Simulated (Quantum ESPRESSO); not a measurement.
# BaF2 (Frankdicksonite): modes at Γ and the response to a field, part 3 of 5

Which modes does BaF2 (Frankdicksonite) have at the zone centre?

Quantum ESPRESSO 7.5; DFT PBE, scalar-relativistic, plane waves, PseudoDojo norm-conserving pseudopotentials.

So far. Step 5 (Linear response at Γ): The acoustic modes at Γ come out as far as 1.2 cm⁻¹ from zero, where they should vanish, a small numerical error; the Born charges miss their sum rule by 3.1e-4 e, which is good. Step 6 (Zone-centre analysis): The rule moves no optical mode by more than 0.1 cm⁻¹.

## 7. Check by a frozen phonon

The atoms are moved along one mode, by 0.015 Å at most in any Cartesian component, and the restoring forces give its frequency without the response code: a check of the response kernel of this functional.

Input file frozen.in:

```
&CONTROL
  calculation = 'scf'
  prefix      = 'x'
  outdir      = './tmp'
  pseudo_dir  = './pseudo'
  tprnfor     = .true.
/
&SYSTEM
  ibrav       = 0
  nat         = 3
  ntyp        = 2
  ecutwfc     = 92.0
  occupations = 'fixed'
  nbnd        = 14
/
&ELECTRONS
  conv_thr         = 1.0d-11
  mixing_beta      = 0.7
  electron_maxstep = 100
/
ATOMIC_SPECIES
 Ba    137.3270  Ba.upf
 F      18.9984  F.upf
CELL_PARAMETERS angstrom
    -3.130149604    0.000000000    3.130149604
     0.000000000    3.130149604    3.130149604
    -3.130149604    3.130149604    0.000000000
ATOMIC_POSITIONS crystal
 Ba     0.000000000   0.000000000   0.000000000
 F      0.752396052   0.752396052   0.747603948
 F      0.247603948   0.247603948   0.252396052
K_POINTS automatic
 8 8 8 0 0 0
```

Launch:

```bash
> OMP_NUM_THREADS=1 mpirun -n 4 pw.x -nk 4 -in frozen.in > frozen.out
```

Log:

```text
[banners, grids, parts of the stress and lines that vanish by symmetry left out]
[banner, memory and clock lines left out]
Program PWSCF v.7.5

     Message from routine setup:
     using ibrav=0 with symmetry is DISCOURAGED, use correct ibrav instead

     G-vector sticks info

     bravais-lattice index     =            0
     lattice parameter (alat)  =       8.3653  a.u.
     unit-cell volume          =     413.9252 (a.u.)^3
     number of atoms/cell      =            3
     number of atomic types    =            2
     number of electrons       =        24.00
     number of Kohn-Sham states=           14
     kinetic-energy cutoff     =      92.0000  Ry
     charge density cutoff     =     368.0000  Ry
     scf convergence threshold =      1.0E-11
     mixing beta               =       0.7000
     number of iterations used =            8  plain     mixing
     Exchange-correlation= PBE
                           (   1   4   3   4   0   0   0)

     celldm(1)=   8.365251  celldm(2)=   0.000000  celldm(3)=   0.000000
     celldm(4)=   0.000000  celldm(5)=   0.000000  celldm(6)=   0.000000

     crystal axes: (cart. coord. in units of alat)
               a(1) = (  -0.707107   0.000000   0.707107 )
               a(2) = (   0.000000   0.707107   0.707107 )
               a(3) = (  -0.707107   0.707107   0.000000 )

     reciprocal axes: (cart. coord. in units 2 pi/alat)
               b(1) = ( -0.707107 -0.707107  0.707107 )
               b(2) = (  0.707107  0.707107  0.707107 )
               b(3) = ( -0.707107  0.707107 -0.707107 )

     PseudoPot. # 1 for Ba read from file:
     ./pseudo/Ba.upf
     Pseudo is Norm-conserving + core correction, Zval = 10.0
     Using radial grid of 1958 points,  6 beta functions with:
                l(1) =   0
                l(2) =   0
                l(3) =   1
                l(4) =   1
                l(5) =   2
                l(6) =   2

     PseudoPot. # 2 for F  read from file:
     ./pseudo/F.upf
     Pseudo is Norm-conserving + core correction, Zval =  7.0
     Using radial grid of  832 points,  5 beta functions with:
                l(1) =   0
                l(2) =   0
                l(3) =   1
                l(4) =   1
                l(5) =   2

     atomic species   valence    mass     pseudopotential
     Ba               10.00   137.32700     Ba( 1.00)
     F                 7.00    18.99840     F ( 1.00)

      8 Sym. Ops., with inversion, found

   Cartesian axes

     site n.     atom                  positions (alat units)
         1        Ba     tau(   1) = (   0.0000000   0.0000000   0.0000000  )
         2        F      tau(   2) = (  -1.0606602   1.0606602   1.0640487  )
         3        F      tau(   3) = (  -0.3535534   0.3535534   0.3501649  )

     number of k points=    95
                       cart. coord. in units 2pi/alat
        k(    1) = (   0.0000000   0.0000000   0.0000000), wk =   0.0039062
        k(    2) = (  -0.0883883   0.0883883  -0.0883883), wk =   0.0156250
        k(    3) = (  -0.1767767   0.1767767  -0.1767767), wk =   0.0156250
        [... further k-points left out ...]

     Dense  grid:    49493 G-vectors     FFT dimensions: (  54,  54,  54)

     Initial potential from superposition of free atoms

     starting charge      23.9834, renormalised to      24.0000
     Starting wfcs are   13 randomized atomic wfcs +    1 random wfcs

     per-process dynamical memory:    69.6 Mb

     Self-consistent Calculation

     iteration #  1     ecut=    92.00 Ry     beta= 0.70
     Davidson diagonalization with overlap
     ethr =  1.00E-02,  avg # of iterations =  5.1

     total energy              =    -155.12127899 Ry
     estimated scf accuracy    <       0.42979428 Ry

     iteration #  2     ecut=    92.00 Ry     beta= 0.70
     Davidson diagonalization with overlap
     ethr =  1.79E-03,  avg # of iterations =  3.1

     total energy              =    -155.21783628 Ry
     estimated scf accuracy    <       0.46952178 Ry

     iteration #  3     ecut=    92.00 Ry     beta= 0.70
     Davidson diagonalization with overlap
     ethr =  1.79E-03,  avg # of iterations =  2.0

     total energy              =    -155.31476497 Ry
     estimated scf accuracy    <       0.00281755 Ry

     iteration #  4     ecut=    92.00 Ry     beta= 0.70
     Davidson diagonalization with overlap
     ethr =  1.17E-05,  avg # of iterations =  7.8

     total energy              =    -155.31529073 Ry
     estimated scf accuracy    <       0.00136630 Ry

     iteration #  5     ecut=    92.00 Ry     beta= 0.70
     Davidson diagonalization with overlap
     ethr =  5.69E-06,  avg # of iterations =  2.5

     total energy              =    -155.31548697 Ry
     estimated scf accuracy    <       0.00002135 Ry

     iteration #  6     ecut=    92.00 Ry     beta= 0.70
     Davidson diagonalization with overlap
     ethr =  8.90E-08,  avg # of iterations =  4.1

     total energy              =    -155.31550121 Ry
     estimated scf accuracy    <       0.00005512 Ry

     iteration #  7     ecut=    92.00 Ry     beta= 0.70
     Davidson diagonalization with overlap
     ethr =  8.90E-08,  avg # of iterations =  2.1

     total energy              =    -155.31550187 Ry
     estimated scf accuracy    <       0.00000845 Ry

     iteration #  8     ecut=    92.00 Ry     beta= 0.70
     Davidson diagonalization with overlap
     ethr =  3.52E-08,  avg # of iterations =  2.0

     total energy              =    -155.31550328 Ry
     estimated scf accuracy    <       0.00000016 Ry

     iteration #  9     ecut=    92.00 Ry     beta= 0.70
     Davidson diagonalization with overlap
     ethr =  6.71E-10,  avg # of iterations =  3.1

     total energy              =    -155.31550336 Ry
     estimated scf accuracy    <          1.2E-09 Ry

     iteration # 10     ecut=    92.00 Ry     beta= 0.70
     Davidson diagonalization with overlap
     ethr =  5.07E-12,  avg # of iterations =  3.2

     total energy              =    -155.31550335 Ry
     estimated scf accuracy    <          2.2E-09 Ry

     iteration # 11     ecut=    92.00 Ry     beta= 0.70
     Davidson diagonalization with overlap
     ethr =  5.07E-12,  avg # of iterations =  2.8

     total energy              =    -155.31550336 Ry
     estimated scf accuracy    <          2.2E-10 Ry

     iteration # 12     ecut=    92.00 Ry     beta= 0.70
     Davidson diagonalization with overlap
     ethr =  9.20E-13,  avg # of iterations =  2.1

     total energy              =    -155.31550336 Ry
     estimated scf accuracy    <          1.5E-11 Ry

     iteration # 13     ecut=    92.00 Ry     beta= 0.70
     Davidson diagonalization with overlap
     ethr =  1.00E-13,  avg # of iterations =  2.0

     End of self-consistent calculation

          k = 0.0000 0.0000 0.0000 (  6183 PWs)   bands (ev):

   -20.1922 -15.8771 -15.8614  -5.0566  -5.0541  -5.0522   1.5437   1.5550
     1.5676   2.8625   2.8776   2.8914   9.6297  12.0757

          k =-0.0884 0.0884-0.0884 (  6150 PWs)   bands (ev):

   -20.1674 -15.8962 -15.8875  -5.0794  -5.0767  -5.0735   1.6156   1.6288
     1.6985   2.7811   2.8410   2.8599   9.9696  12.0576

     [... levels at further k-points left out ...]

     highest occupied, lowest unoccupied level (ev):     2.9475    9.6297

!    total energy              =    -155.31550336 Ry
     estimated scf accuracy    <          1.6E-13 Ry

     The total energy is the sum of the following terms:
     one-electron contribution =     -57.41739944 Ry
     hartree contribution      =      42.52550045 Ry
     xc contribution           =     -35.68311630 Ry
     ewald contribution        =    -104.74048807 Ry

     convergence has been achieved in  13 iterations

     Forces acting on atoms (cartesian axes, Ry/au):

     atom    1 type  1   force =     0.00000000    0.00000000    0.00000000
     atom    2 type  2   force =    -0.00000000   -0.00000000   -0.00220829
     atom    3 type  2   force =    -0.00000000   -0.00000000    0.00220829

     Total force =     0.003123     Total SCF correction =     0.000000

     XML data file, charge density, pseudopotentials, collected wavefunctions
```

The job ended after 53 s (4 MPI ranks of Arm Neoverse V2, shared host; 3.5 min of CPU time).

Read from the output:

- gap on the k-mesh: 6.682 eV
- frequency from the forces: 232.8 cm⁻¹
- frequency from linear response: 232.7 cm⁻¹

The forces give 232.8 cm⁻¹ against 232.7 cm⁻¹ from linear response after the sum rule.

## 8. Check by a frozen phonon

The atoms are moved along one mode, by 0.015 Å at most in any Cartesian component, and the restoring forces give its frequency without the response code: a check of the response kernel of this functional.

frozen.in: that of step 7 with these lines changed.

```diff
@@ -28,5 +28,5 @@
 ATOMIC_POSITIONS crystal
- Ba     0.000000000   0.000000000   0.000000000
- F      0.752396052   0.752396052   0.747603948
- F      0.247603948   0.247603948   0.252396052
+ Ba     0.000801585  -0.000839658   0.000524530
+ F      0.747103557   0.753034238   0.748104340
+ F      0.247103557   0.253034238   0.248104340
 K_POINTS automatic
```

Log:

```text
[banner, memory and clock lines left out]
Program PWSCF v.7.5

     G-vector sticks info

     bravais-lattice index     =            0
     lattice parameter (alat)  =       8.3653  a.u.
     unit-cell volume          =     413.9252 (a.u.)^3
     number of atoms/cell      =            3
     number of atomic types    =            2
     number of electrons       =        24.00
     number of Kohn-Sham states=           14
     kinetic-energy cutoff     =      92.0000  Ry
     charge density cutoff     =     368.0000  Ry
     scf convergence threshold =      1.0E-11
     mixing beta               =       0.7000
     number of iterations used =            8  plain     mixing
     Exchange-correlation= PBE
                           (   1   4   3   4   0   0   0)

     celldm(1)=   8.365251  celldm(2)=   0.000000  celldm(3)=   0.000000
     celldm(4)=   0.000000  celldm(5)=   0.000000  celldm(6)=   0.000000

     crystal axes: (cart. coord. in units of alat)
               a(1) = (  -0.707107   0.000000   0.707107 )
               a(2) = (   0.000000   0.707107   0.707107 )
               a(3) = (  -0.707107   0.707107   0.000000 )

     reciprocal axes: (cart. coord. in units 2 pi/alat)
               b(1) = ( -0.707107 -0.707107  0.707107 )
               b(2) = (  0.707107  0.707107  0.707107 )
               b(3) = ( -0.707107  0.707107 -0.707107 )

     PseudoPot. # 1 for Ba read from file:
     ./pseudo/Ba.upf
     Pseudo is Norm-conserving + core correction, Zval = 10.0
     Using radial grid of 1958 points,  6 beta functions with:
                l(1) =   0
                l(2) =   0
                l(3) =   1
                l(4) =   1
                l(5) =   2
                l(6) =   2

     PseudoPot. # 2 for F  read from file:
     ./pseudo/F.upf
     Pseudo is Norm-conserving + core correction, Zval =  7.0
     Using radial grid of  832 points,  5 beta functions with:
                l(1) =   0
                l(2) =   0
                l(3) =   1
                l(4) =   1
                l(5) =   2

     atomic species   valence    mass     pseudopotential
     Ba               10.00   137.32700     Ba( 1.00)
     F                 7.00    18.99840     F ( 1.00)

     No symmetry found

   Cartesian axes

     site n.     atom                  positions (alat units)
         1        Ba     tau(   1) = (  -0.0009377  -0.0002228  -0.0000269  )
         2        F      tau(   2) = (  -1.0572716   1.0614653   1.0607576  )
         3        F      tau(   3) = (  -0.3501649   0.3543585   0.3536508  )

     number of k points=   260

     Number of k-points >= 100: set verbosity='high' to print them.

     Dense  grid:    49493 G-vectors     FFT dimensions: (  54,  54,  54)

     Initial potential from superposition of free atoms

     starting charge      23.9834, renormalised to      24.0000
     Starting wfcs are   13 randomized atomic wfcs +    1 random wfcs

     per-process dynamical memory:   123.6 Mb

     Self-consistent Calculation

     iteration #  1     ecut=    92.00 Ry     beta= 0.70
     Davidson diagonalization with overlap
     ethr =  1.00E-02,  avg # of iterations =  5.2

     total energy              =    -155.12119029 Ry
     estimated scf accuracy    <       0.42971073 Ry

     iteration #  2     ecut=    92.00 Ry     beta= 0.70
     Davidson diagonalization with overlap
     ethr =  1.79E-03,  avg # of iterations =  3.1

     total energy              =    -155.21790530 Ry
     estimated scf accuracy    <       0.46942811 Ry

     iteration #  3     ecut=    92.00 Ry     beta= 0.70
     Davidson diagonalization with overlap
     ethr =  1.79E-03,  avg # of iterations =  2.0

     total energy              =    -155.31480097 Ry
     estimated scf accuracy    <       0.00282317 Ry

     iteration #  4     ecut=    92.00 Ry     beta= 0.70
     Davidson diagonalization with overlap
     ethr =  1.18E-05,  avg # of iterations =  8.3

     total energy              =    -155.31530909 Ry
     estimated scf accuracy    <       0.00135648 Ry

     iteration #  5     ecut=    92.00 Ry     beta= 0.70
     Davidson diagonalization with overlap
     ethr =  5.65E-06,  avg # of iterations =  2.3

     total energy              =    -155.31550699 Ry
     estimated scf accuracy    <       0.00001989 Ry

     iteration #  6     ecut=    92.00 Ry     beta= 0.70
     Davidson diagonalization with overlap
     ethr =  8.29E-08,  avg # of iterations =  5.4

     total energy              =    -155.31551953 Ry
     estimated scf accuracy    <       0.00006640 Ry

     iteration #  7     ecut=    92.00 Ry     beta= 0.70
     Davidson diagonalization with overlap
     ethr =  8.29E-08,  avg # of iterations =  2.1

     total energy              =    -155.31552172 Ry
     estimated scf accuracy    <       0.00000911 Ry

     iteration #  8     ecut=    92.00 Ry     beta= 0.70
     Davidson diagonalization with overlap
     ethr =  3.80E-08,  avg # of iterations =  2.0

     total energy              =    -155.31552268 Ry
     estimated scf accuracy    <       0.00000068 Ry

     iteration #  9     ecut=    92.00 Ry     beta= 0.70
     Davidson diagonalization with overlap
     ethr =  2.83E-09,  avg # of iterations =  2.1

     total energy              =    -155.31552278 Ry
     estimated scf accuracy    <       0.00000004 Ry

     iteration # 10     ecut=    92.00 Ry     beta= 0.70
     Davidson diagonalization with overlap
     ethr =  1.74E-10,  avg # of iterations =  2.5

     total energy              =    -155.31552279 Ry
     estimated scf accuracy    <          3.4E-09 Ry

     iteration # 11     ecut=    92.00 Ry     beta= 0.70
     Davidson diagonalization with overlap
     ethr =  1.42E-11,  avg # of iterations =  2.9

     total energy              =    -155.31552279 Ry
     estimated scf accuracy    <          1.1E-09 Ry

     iteration # 12     ecut=    92.00 Ry     beta= 0.70
     Davidson diagonalization with overlap
     ethr =  4.48E-12,  avg # of iterations =  1.0

     total energy              =    -155.31552279 Ry
     estimated scf accuracy    <          3.4E-10 Ry

     iteration # 13     ecut=    92.00 Ry     beta= 0.70
     Davidson diagonalization with overlap
     ethr =  1.41E-12,  avg # of iterations =  2.0

     total energy              =    -155.31552279 Ry
     estimated scf accuracy    <          1.1E-11 Ry

     iteration # 14     ecut=    92.00 Ry     beta= 0.70
     Davidson diagonalization with overlap
     ethr =  1.00E-13,  avg # of iterations =  1.2

     End of self-consistent calculation

     Number of k-points >= 100: set verbosity='high' to print the bands.

     highest occupied, lowest unoccupied level (ev):     2.9452    9.6301

!    total energy              =    -155.31552279 Ry
     estimated scf accuracy    <          3.7E-12 Ry

     The total energy is the sum of the following terms:
     one-electron contribution =     -57.41543624 Ry
     hartree contribution      =      42.52432008 Ry
     xc contribution           =     -35.68314779 Ry
     ewald contribution        =    -104.74125883 Ry

     convergence has been achieved in  14 iterations

     Forces acting on atoms (cartesian axes, Ry/au):

     atom    1 type  1   force =     0.00225552    0.00053657    0.00006492
     atom    2 type  2   force =    -0.00112720   -0.00026592   -0.00001289
     atom    3 type  2   force =    -0.00112832   -0.00027065   -0.00005203

     Total force =     0.002841     Total SCF correction =     0.000000

     XML data file, charge density, pseudopotentials, collected wavefunctions
```

It took 2.4 min on 4 MPI ranks; 9.8 min of CPU time.

This step gave:

- gap on the k-mesh: 6.685 eV
- frequency from the forces: 166.3 cm⁻¹
- frequency from linear response: 166.3 cm⁻¹

The forces give 166.3 cm⁻¹ against 166.3 cm⁻¹ from linear response after the sum rule.

## 9. Modes along a direction of q (1 0 0)

A longitudinal polar mode sets up a macroscopic field that stiffens it; the term hangs on the direction from which q goes to zero.

Input file dynmat.in:

```
&INPUT
  fildyn = 'g.dyn'
  asr    = 'simple'
  fileig = 'dynmat.eig'
  q(1)   = 1.0
  q(2)   = 0.0
  q(3)   = 0.0
/
```

Launch:

```bash
> dynmat.x -in dynmat.in > dynmat.out
```

Log:

```text
[banner, memory and clock lines left out]
Program DYNMAT v.7.5

     Reading Dynamical Matrix from file g.dyn
     ...Force constants read
     ...epsilon and Z* read

     Polarizability (A^3 units)
     multiply by 0.694211 for Clausius-Mossotti correction
         6.450117    0.000000    0.000000
         0.000000    6.450117   -0.000000
         0.000000   -0.000000    6.450117

     IR activities are in (D/A)^2/amu units

# mode   [cm-1]    [THz]      IR
    1     -0.00   -0.0000    0.0000
    2      0.00    0.0000    0.0000
    3      0.00    0.0000    0.0000
    4    166.33    4.9863    5.1180
    5    166.33    4.9863    5.1180
    6    232.72    6.9767    0.0000
    7    232.72    6.9767    0.0000
    8    232.72    6.9767    0.0000
    9    322.99    9.6831    5.1180

[end of the log left out, with the tail of the file of modes that dynmat.x writes under the same name]
```

Run time: 0.51 s. Hardware: 1 thread.

Numbers from this step:

```yaml
highest_mode_moved_by_the_lo_to_term: 323.0 cm⁻¹
```

Zone-centre frequencies as printed; negative means imaginary. Modes:

```csv
mode,frequency (cm⁻¹)
1,0
2,0
3,0
4,166.3
5,166.3
6,232.7
7,232.7
8,232.7
9,323
```

The field moves one mode, from 166 to 323 cm⁻¹; the others stay.

## 10. Self-consistent run for the response, volume × 0.94

Bonds stiffen under compression, so frequencies follow the volume; the atoms are not relaxed anew.

Input file scf.in:

```
&CONTROL
  calculation = 'scf'
  prefix      = 'x'
  outdir      = './tmp'
  pseudo_dir  = './pseudo'
  tprnfor     = .true.
  tstress     = .true.
/
&SYSTEM
  ibrav       = 0
  nat         = 3
  ntyp        = 2
  ecutwfc     = 92.0
  occupations = 'fixed'
  nbnd        = 14
/
&ELECTRONS
  conv_thr         = 1.0d-12
  mixing_beta      = 0.7
  electron_maxstep = 100
/
ATOMIC_SPECIES
 Ba    137.3270  Ba.upf
 F      18.9984  F.upf
CELL_PARAMETERS angstrom
    -3.066251070    0.000000000    3.066251070
     0.000000000    3.066251070    3.066251070
    -3.066251070    3.066251070    0.000000000
ATOMIC_POSITIONS crystal
 Ba     0.000000000   0.000000000   0.000000000
 F      0.750000000   0.750000000   0.750000000
 F      0.250000000   0.250000000   0.250000000
K_POINTS automatic
 8 8 8 0 0 0
```

Launch:

```bash
> OMP_NUM_THREADS=1 mpirun -n 4 pw.x -nk 4 -in scf.in > scf.out
```

Log:

```text
[banners, grids, parts of the stress and lines that vanish by symmetry left out]
[banner, memory and clock lines left out]
Program PWSCF v.7.5

[...]
kinetic-energy cutoff     =      92.0000  Ry
     charge density cutoff     =     368.0000  Ry
     scf convergence threshold =      1.0E-12
[...]
Exchange-correlation= PBE
                           (   1   4   3   4   0   0   0)
[...]
48 Sym. Ops., with inversion, found
[...]
number of k points=    29
[...]
End of self-consistent calculation
[...]
highest occupied, lowest unoccupied level (ev):     3.5270   10.4848
!    total energy              =    -155.31250357 Ry
[...]
convergence has been achieved in  13 iterations
[...]
atom    1 type  1   force =    -0.00000000   -0.00000000   -0.00000000
     atom    2 type  2   force =    -0.00000000    0.00000000   -0.00000000
     atom    3 type  2   force =     0.00000000   -0.00000000    0.00000000
     Total force =     0.000000     Total SCF correction =     0.000000
[...]
total   stress  (Ry/bohr**3)                   (kbar)     P=       38.42
[...]
XML data file, charge density, pseudopotentials, collected wavefunctions
```

Wall time 19 s (4 MPI ranks); 75 s of CPU time.

Numbers from this step:

- volume per atom: 19.22 Å³
- pressure: 3.842 GPa
- gap on the k-mesh: 6.958 eV

(Continued in part 4 of 5.)

[Host names and launcher messages were left out of these logs when they were recorded.]

[Logs are printed without paths, hosts, clocks, repeated set-up lines and the standing remarks that a program may print on its own settings, such as how far it seeks lower states.]

[Hosts, paths, dates, database ids (printed as entryN), source tags and the programs' standing remarks are cut or masked in the printed files.]
